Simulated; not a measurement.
## CaC2 (R-3m): phonon inputs changed

Aim: a phonon run on CaC2 (R-3m) at the usual settings, then tests of other inputs against it.

Calculated with an electronic-structure code; DFT r2SCAN, scalar-relativistic, plane waves, PAW.

Most raw output is cut from this account.

## (1) Starting point

The structure is trigonal, space group R-3m (No. 166). The conventional cell has a = 3.862 Å, b = 3.862 Å, c = 11.783 Å, α = 90.00°, β = 90.00°, γ = 120.00°. Nearest to Ca lie 6 C at 2.60 Å. C has 1 C at 1.25 Å and 3 Ca at 2.60 Å nearest. Farther neighbours are not listed.

Coordinates:

```cif
data_structure
_symmetry_space_group_name_H-M 'P 1'
_symmetry_Int_Tables_number 1
_cell_length_a 4.5165
_cell_length_b 4.5165
_cell_length_c 4.5165
_cell_angle_alpha 50.623
_cell_angle_beta 50.623
_cell_angle_gamma 50.623
_cell_volume 50.73
loop_
_atom_site_label
_atom_site_type_symbol
_atom_site_fract_x
_atom_site_fract_y
_atom_site_fract_z
_atom_site_occupancy
Ca1 Ca 0.00000 0.00000 0.00000 1
C2 C 0.55285 0.55285 0.55285 1
C3 C 0.44715 0.44715 0.44715 1
```

## (2) Modes at Γ

The cell comes from relaxations at this level that are not shown. The zone centre comes first: it holds the modes that light can see, as far as symmetry allows. The response to a homogeneous field gives the Born charges and the dielectric tensor.

input.yaml reads:

```yaml
crystal:
  lattice:
    - [1.93100359, 1.1148654425, 3.9277786955]
    - [-1.93100359, 1.1148654425, 3.9277786955]
    - [0.0, -2.229730885, 3.9277786955]
  atoms:
    - { symbol: Ca, position: [0.0, 0.0, 0.0] }
    - { symbol: C, position: [0.552852901, 0.552852901, 0.552852901] }
    - { symbol: C, position: [0.447147099, 0.447147099, 0.447147099] }
kpoints:
  mp_grid: { grid: [6, 6, 6] }
hamiltonian:
  xc: r2scan
scf:
  occupations: { method: fixed }
output:
  eigenvalues: true
phonons:
  method: dfpt
  dielectric: true
  rigid_motions: translations
```

On the command line:

```console
$ dft run input.yaml --threads 4 --pin off --max-ram 7168MiB --backend cpu --events-out ev --progress --plain --runs-dir out
```

The job ended after 55 s (4 threads of Arm Neoverse V2, shared host; peak memory 2.5 GiB).

This step gave:

| Property | Result |
| --- | --- |
| gap on the k-mesh | 3.100 eV |
| volume per atom | 16.91 Å³ |
| sum-rule residual before enforcement | 1.37e-4 eV/Å² |
| miss of the charge sum rule | 6.25e-4 e |
| estimated error of the dielectric tensor | 0.01059 |
| estimated error of the Born charges | 0.01070 e |
| point group | -3m |
| highest optical mode at the zone centre (no LO-TO term) | 1951 cm⁻¹ |
| lowest optical zone-centre mode | 227.6 cm⁻¹ |
| mean high-frequency dielectric constant | 3.565 |
| largest Born charge (third of the trace) | 2.360 e |
| mean static dielectric constant | 9.278 |
| top of the zone-centre spectrum with the field | 1951 cm⁻¹ |

Without the LO-TO term. Patterns of degenerate modes are one choice out of their space. The modes at Γ (shares of kinetic energy by element, %):

```tsv
mode	frequency (cm⁻¹)	symmetry	Ca %	C %
1	0.0	acoustic	63	37
2	0.0	acoustic	63	37
3	0.0	acoustic	63	37
4	227.6	A2u	37	63
5	241.8	Eg	0	100
6	241.8	Eg	0	100
7	268.2	Eu	37	63
8	268.2	Eu	37	63
9	1951.2	A1g	0	100
```

Displacements in mode 4 (227.6 cm⁻¹), the largest set to 1:
```
Ca1  0.00  0.00  0.60
C2   0.00  0.00 -1.00
C3   0.00  0.00 -1.00
```

Displacements in mode 9 (1951.2 cm⁻¹), the largest set to 1:
```
Ca1  0.00  0.00  0.00
C2   0.00  0.00  1.00
C3   0.00  0.00 -1.00
```

Before it was imposed, the acoustic sum rule was missed by 1.4e-4 eV/Å² and the charge sum rule by 6.2e-4 e. Small misses are needed for a sound result but don't prove that mesh and cutoff are converged. The lowest optical mode is real, 228 cm⁻¹.

## (3) Response at finite wavevector

Stability and thermal properties need the whole zone. Linear response on a 3×3×3 q mesh gives force constants as far as a supercell of that size would, and the tensors from the zone-centre run are typed in so that the long-range dipole term is interpolated apart.

input.yaml, the sections that differ from step 2:

```yaml
phonons:
  method: dfpt
  qmesh: [3, 3, 3]
  temperatures: { t_max: 1000, t_step: 50 }
  qpath:
    path:
      - [[0.0, 0.0, 0.0], [0.5, 0.5, 0.5], [0.77962278, 0.22037722, 0.5]]
      - [[0.5, -0.22037722, 0.22037722], [0.5, 0.0, 0.0], [0.0, 0.0, 0.0], [0.36018861, -0.36018861, 0.0]]
      - [[0.63981139, 0.0, 0.36018861], [0.5, 0.0, 0.5], [0.0, 0.0, 0.0]]
    npoints: 10
  non_analytic_term:
    high_frequency_dielectric_tensor: [[3.2014, 0.0, 0.0], [0.0, 3.2014, 0.0], [0.0, 0.0, 4.2922]]
    born_effective_charges:
      - { species: Ca, tensor: [[2.3046, 0.0, 0.0], [0.0, 2.3046, 0.0], [0.0, 0.0, 2.4701]] }
      - { species: C, tensor: [[-1.1523, 0.0, 0.0], [0.0, -1.1523, 0.0], [0.0, 0.0, -1.2351]] }
      - { species: C, tensor: [[-1.1523, 0.0, 0.0], [0.0, -1.1523, 0.0], [0.0, 0.0, -1.2351]] }
    source: "zone-centre run at this cell"
# crystal, kpoints, hamiltonian, scf, output: as in step 2
```

The job ended after 5.6 min (4 threads; peak memory 3.4 GiB; 22 min of CPU time).

This step gave:

| Item | Value |
| --- | --- |
| sum-rule residual before enforcement | 2.54e-4 eV/Å² |
| lowest frequency on the path | -133.0 cm⁻¹ |
| highest frequency on the path or at a solved wavevector | 1953 cm⁻¹ |
| lowest mode on the q mesh (acoustic modes at Γ apart) | -108.3 cm⁻¹ |

Frequencies (cm⁻¹) solved at each irreducible wavevector; negative means imaginary. Frequencies by wavevector, by row:

```tsv
q in reciprocal lattice units	star	mode 1	mode 2	mode 3	mode 4	mode 5	mode 6	mode 7	mode 8	mode 9
0 0 0	1	0	0	0	227.6	241.8	241.8	268.2	268.2	1951
0 0 0.3333	6	-99	113.1	194.1	219	235.7	262.2	262.4	381.2	1952
0 0.3333 0.3333	6	82.8	95.9	179.5	181.4	243	277.8	287.5	335.3	1952
0 0.3333 -0.3333	6	-103.4	185.5	201.4	224.1	244	244.6	293.4	324.9	1952
0.3333 0.3333 0.3333	2	-108.3	-108.3	193	229.6	229.6	267.4	267.4	335.7	1952
0.3333 0.3333 -0.3333	6	41.7	80.5	167.6	207.3	246.9	277.2	286.7	321.6	1952
```

Symmetry leaves 6 wavevectors to solve. The lowest mode among them, the acoustic zeros apart, lies at q = (0.333, 0.333, 0.333) and is imaginary, 108.3i cm⁻¹, so the energy falls along it. Between them the interpolated path dips to 133i cm⁻¹.

## (4) Test: a path without a q mesh

The change under test: a path without a q mesh. Against the base run the input also has no typed dielectric and Born tensors and a cap on SCF iterations.

input.yaml, the sections that differ from step 3:

```yaml
scf:
  occupations: { method: fixed }
  max_iter: 70
phonons:
  method: dfpt
  qpath: { path: [[0, 0, 0], [0.5, 0, 0]], npoints: 10 }
# crystal, kpoints, hamiltonian, output: as in step 3
```

It took 0.01 s on 4 threads; peak memory 0.19 GiB.

The input was rejected at the start.

The program's message: “Error: invalid value for `phonons.qpath`: set with method: dfpt but no qmesh — the dispersion is interpolated from the force constants that qmesh's solves give; without qmesh the run has at most the z …”

The fault put into the input: a path without a q mesh.

## (5) Test: a typed displacement of 0.08 Å

The change under test: a typed displacement of 0.08 Å. A short step drowns in force noise and a long one picks up anharmonic terms. Against the base run the input also has finite displacements, to which this key belongs, in place of linear response, in a 2×2×2 supercell and no typed dielectric and Born tensors.

input.yaml, the sections that differ from step 4:

```yaml
scf:
  occupations: { method: fixed }
phonons:
  method: fd
  supercell: [2, 2, 2]
  temperatures: { t_max: 1000, t_step: 50 }
  qpath:
    path:
      - [[0.0, 0.0, 0.0], [0.5, 0.5, 0.5], [0.77962278, 0.22037722, 0.5]]
      - [[0.5, -0.22037722, 0.22037722], [0.5, 0.0, 0.0], [0.0, 0.0, 0.0], [0.36018861, -0.36018861, 0.0]]
      - [[0.63981139, 0.0, 0.36018861], [0.5, 0.0, 0.5], [0.0, 0.0, 0.0]]
    npoints: 10
  amplitude: 0.08
# crystal, kpoints, hamiltonian, output: as in step 4
```

Wall time 10 min (4 threads); peak memory 6 GiB; 41 min of CPU time.

This step gave:

```yaml
atoms_in_the_supercell: 24
sum_rule_residual_before_enforcement: 0.002041 eV/Å²
miss_of_the_charge_sum_rule: 3.37e-5 e
lowest_frequency_on_the_path: -129.8 cm⁻¹
lowest_optical_zone_centre_mode: 227.8 cm⁻¹
mean_high_frequency_dielectric_constant: 3.564
```

Without the LO-TO term. Patterns of degenerate modes are one choice out of their space. The modes at Γ (shares of kinetic energy by element, %):

```tsv
mode	frequency (cm⁻¹)	symmetry	Ca %	C %
1	0.0	acoustic	63	37
2	0.0	acoustic	63	37
3	0.0	acoustic	63	37
4	227.8	A2u	37	63
5	241.7	Eg	0	100
6	241.7	Eg	0	100
7	268.2	Eu	37	63
8	268.2	Eu	37	63
9	1951.2	A1g	0	100
```

With finite displacements and a typed displacement of 0.08 Å in place of linear response, the modes at Γ move by up to 0.2 cm⁻¹. The program judged the typed step too long and went on with 0.005 Å, as its log says.

## (6) Test: Gaussian smearing 0.3 eV

The change under test: Gaussian smearing 0.3 eV. Smearing changes how the states near the Fermi level or the gap screen a displacement. Against the base run the input also has a 2×2×2 q mesh and no typed dielectric and Born tensors.

input.yaml, as its differences from that of step 5:

```diff
@@ -14,3 +14,3 @@
 scf:
-  occupations: { method: fixed }
+  occupations: { method: gaussian, width: 0.3 }
 output:
@@ -18,4 +18,4 @@
 phonons:
-  method: fd
-  supercell: [2, 2, 2]
+  method: dfpt
+  qmesh: [2, 2, 2]
   temperatures: { t_max: 1000, t_step: 50 }
@@ -27,2 +27 @@
     npoints: 10
-  amplitude: 0.08
```

The job ended after 2.4 min (4 threads; peak memory 3.3 GiB; 9.6 min of CPU time).

Numbers from this step:

* sum-rule residual before enforcement: 2.53e-4 eV/Å²
* miss of the charge sum rule: 3.41e-5 e
* lowest frequency on the path: -129.6 cm⁻¹
* lowest optical zone-centre mode: 227.6 cm⁻¹
* lowest mode on the q mesh (acoustic modes at Γ apart): -129.6 cm⁻¹

Frequencies (cm⁻¹) solved at each irreducible wavevector; negative means imaginary. Frequencies by wavevector, by row:

```tsv
q in reciprocal lattice units	star	mode 1	mode 2	mode 3	mode 4	mode 5	mode 6	mode 7	mode 8	mode 9
0 0 0	1	0	0	0	227.6	241.8	241.8	268.2	268.2	1951
0 0 -0.5	3	-115.8	128.9	204.3	225.9	241.5	253.8	300.1	347.8	1953
0 -0.5 -0.5	3	105.9	132.2	139.6	209.9	252	287	291.1	303.3	1952
-0.5 -0.5 -0.5	1	-129.6	-129.6	228.7	228.7	251.8	265.7	265.7	297	1953
```

Without the LO-TO term. Patterns of degenerate modes are one choice out of their space. The modes at Γ (shares of kinetic energy by element, %):

```tsv
mode	frequency (cm⁻¹)	symmetry	Ca %	C %
1	0.0	acoustic	63	37
2	0.0	acoustic	63	37
3	0.0	acoustic	63	37
4	227.6	A2u	37	63
5	241.8	Eg	0	100
6	241.8	Eg	0	100
7	268.2	Eu	37	63
8	268.2	Eu	37	63
9	1951.2	A1g	0	100
```

With Gaussian smearing 0.3 eV the modes at Γ move by less than 0.1 cm⁻¹. The gap is many times the width, so the smearing changes the occupations by next to nothing.

## (7) Test: Fermi-Dirac smearing 0.025 eV

The change under test: Fermi-Dirac smearing 0.025 eV. Smearing changes how the states near the Fermi level or the gap screen a displacement. Against the base run the input also has a 2×2×2 q mesh and no typed dielectric and Born tensors.

input.yaml, as its differences from that of step 6:

```diff
@@ -14,3 +14,3 @@
 scf:
-  occupations: { method: gaussian, width: 0.3 }
+  occupations: { method: fermi_dirac, width: 0.025 }
 output:
```

It took 2.4 min on 4 threads; peak memory 3.3 GiB; 9.6 min of CPU time.

Numbers from this step:

| Item | Value |
| --- | --- |
| sum-rule residual before enforcement | 2.52e-4 eV/Å² |
| miss of the charge sum rule | 3.39e-5 e |

Frequencies (cm⁻¹) solved at each irreducible wavevector; negative means imaginary. Frequencies by wavevector, by row:

(Unchanged from step 6.)

Without the LO-TO term. Patterns of degenerate modes are one choice out of their space. The modes at Γ (shares of kinetic energy by element, %):

```tsv
mode	frequency (cm⁻¹)	symmetry	Ca %	C %
1	0.0	acoustic	63	37
2	0.0	acoustic	63	37
3	0.0	acoustic	63	37
4	227.6	A2u	37	63
5	241.8	Eg	0	100
6	241.8	Eg	0	100
7	268.2	Eu	37	63
8	268.2	Eu	37	63
9	1951.2	A1g	0	100
```

With Fermi-Dirac smearing 0.025 eV the modes at Γ move by less than 0.1 cm⁻¹. The gap is many times the width, so the smearing changes the occupations by next to nothing.

## (8) Outcome

```yaml
highest_optical_mode_at_the_zone_centre_no_lo_to_term_base: 1951 cm⁻¹
lowest_optical_zone_centre_mode_base: 228 cm⁻¹
highest_optical_mode_at_the_zone_centre_no_lo_to_term_a_typed_displacement_of_0p08_a: 1951 cm⁻¹
lowest_optical_zone_centre_mode_a_typed_displacement_of_0p08_a: 228 cm⁻¹
highest_optical_mode_at_the_zone_centre_no_lo_to_term_gaussian_smearing_0p3_ev: 1951 cm⁻¹
lowest_optical_zone_centre_mode_gaussian_smearing_0p3_ev: 228 cm⁻¹
highest_optical_mode_at_the_zone_centre_no_lo_to_term_fermi_dirac_smearing_0p025_ev: 1951 cm⁻¹
lowest_optical_zone_centre_mode_fermi_dirac_smearing_0p025_ev: 228 cm⁻¹
```

**Reading.** With a path without a q mesh the run was refused at the start: a path without a q mesh. With finite displacements and a typed displacement of 0.08 Å in place of linear response, the modes at Γ move by up to 0.2 cm⁻¹. The program judged the typed step too long and went on with 0.005 Å, as its log says. With Gaussian smearing 0.3 eV the modes at Γ move by less than 0.1 cm⁻¹. The gap is many times the width, so the smearing changes the occupations by next to nothing. With Fermi-Dirac smearing 0.025 eV the modes at Γ move by less than 0.1 cm⁻¹. The gap is many times the width, so the smearing changes the occupations by next to nothing. The base run itself has imaginary modes: it ran to its end, but the structure is not a minimum. The program warns that the interpolation holds no quadrupole term, so branches close to Γ can be off in this crystal. These are harmonic frequencies at zero temperature: anharmonic shifts, linewidths and thermal expansion are left out.

[Logs are printed without paths, hosts, clocks, repeated set-up lines and the standing remarks that a program may print on its own settings, such as how far it seeks lower states.]

[Hosts, paths, dates, database ids (printed as entryN), source tags and the programs' standing remarks are cut or masked in the printed files.]
